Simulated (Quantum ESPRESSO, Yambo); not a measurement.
Planning a run of Yambo 5.3.0 on TlBr (Pm-3m). The input:

```
optics
bss
bse
em1s
dipoles
rim_cut
RandQpts= 1000000
RandGvec= 1 RL
Chimod= "HARTREE"
BSKmod= "SEX"
BSEmod= "resonant"
BSSmod= "d"
BSENGexx= 20 Ry
BSENGBlk= 4 Ry
% BSEQptR
 1 | 1 |
%
% BSEBands
 18 | 21 |
%
% BEnRange
 0 | 6 | eV
%
% BDmRange
 0.1 | 0.1 | eV
%
BEnSteps= 121
% BLongDir
 1 | 0 | 0 |
%
% BndsRnXs
 10 | 33 |
%
NGsBlkXs= 4 Ry
% LongDrXs
 1 | 1 | 1 |
%
% KfnQP_E
 1.583 | 1.0 | 1.0 |
%
WRbsWF
FFTGvecs= 34 Ry
```

```sh
OMP_NUM_THREADS=1 mpirun -n 4 yambo -F bse12.in -J bse12 -C bse12 > bse12.log
```

The stored states that it reads are on a 10×10×10 mesh. The structure is cubic, space group Pm-3m (No. 221). Conventional cell: a = 3.980 Å, b = 3.980 Å, c = 3.980 Å, α = 90.00°, β = 90.00°, γ = 90.00°. Nearest to Tl lie 8 Br at 3.45 Å. Br has 8 Tl at 3.45 Å nearest. Farther neighbours and most contacts between anions are not listed.

**Question.** How long will it take on 4 MPI ranks of Arm Neoverse V1, shared host, and how much memory?

It took 5.4 min; on shared hardware allow 2.7 min to 11 min. Peak host memory was 2.3 GiB.

The kernel grows as the square of the matrix size, and full diagonalisation as its cube.

[Paths, hosts, dates, memory and timing lines, banners, echoed tables and standing remarks are left out of the program output.]

[Logs are printed without paths, hosts, clocks, repeated set-up lines and the standing remarks that a program may print on its own settings, such as how far it seeks lower states.]

[Runs of the session that timed out or met a known fault of the program may be left out.]

[Hosts, paths, dates, database ids (printed as entryN), source tags and the programs' standing remarks are cut or masked in the printed files.]

[This study's Quantum ESPRESSO runs used version 7.5.]
